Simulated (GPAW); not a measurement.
Two runs on MoSe2 (P6_3/mmc).

The database entry behind the starting cell has ideal inner coordinates that were not refined, so it need not match the best structure at ambient conditions.

```xyz
6
Lattice="3.2880 0.0000 0.0000 -1.6440 2.8475 0.0000 0.0000 0.0000 12.9000" Properties=species:S:1:pos:R:3 pbc="T T T"
Mo    0.0000    1.8983    3.2250
Mo    1.6440    0.9492    9.6750
Se    0.0000    1.8983    8.0625
Se    1.6440    0.9492    1.6125
Se    0.0000    1.8983   11.2875
Se    1.6440    0.9492    4.8375
```

The cell and positions come from the Crystallography Open Database and are kept as given unless a step says otherwise.

The first (GPAW, G0W0 on PBE, PAW, 3×3×1 mesh, 143 bands, screening to 65 eV, Godby-Needs plasmon pole) moved the gap on the mesh from 0.87 eV to 1.46 eV.

**Question.** What gap does the second give (GPAW, G0W0 on PBE, PAW, 3×3×1 mesh, 143 bands, screening to 65 eV, multipole)?

1.41 eV, that is −0.05 eV from the first. These two treatments agree here; that need not hold for other pole counts or grids.

These stock PAW sets were not made for GW; the filled d or f shell of Se lies in the frozen core, which bears on start and correction.

In the G0W0 run levels were corrected at 2 k points alone, so a gap called «on the mesh» is the least over those, and an edge elsewhere would be missed.

Measured cost of this study's runs, whether or not they are used above (GPAW, PBE, MoSe2, 6 atoms, k-mesh 3×3×1, cutoff 450 eV), all on 4 MPI ranks of Arm Neoverse N1, shared host:

| run | bands | screening cutoff | frequencies | wall time |
| --- | --- | --- | --- | --- |
| states at fixed density | 153 | – | – | 28 s |
| G0W0 | 143 | 65 eV | plasmon pole | 21 s |
| G0W0 | 143 | 65 eV | – | 28 s |

Each time is that of one step. Some steps read the files of earlier runs, which need not all be listed here.

[Paths, hosts, dates, memory and timing lines, banners, echoed tables and standing remarks are left out of the program output.]

[Logs are printed without paths, hosts, clocks, repeated set-up lines and the standing remarks that a program may print on its own settings, such as how far it seeks lower states.]

[Runs of the session that timed out or met a known fault of the program may be left out.]

[Hosts, paths, dates, database ids (printed as entryN), source tags and the programs' standing remarks are cut or masked in the printed files.]
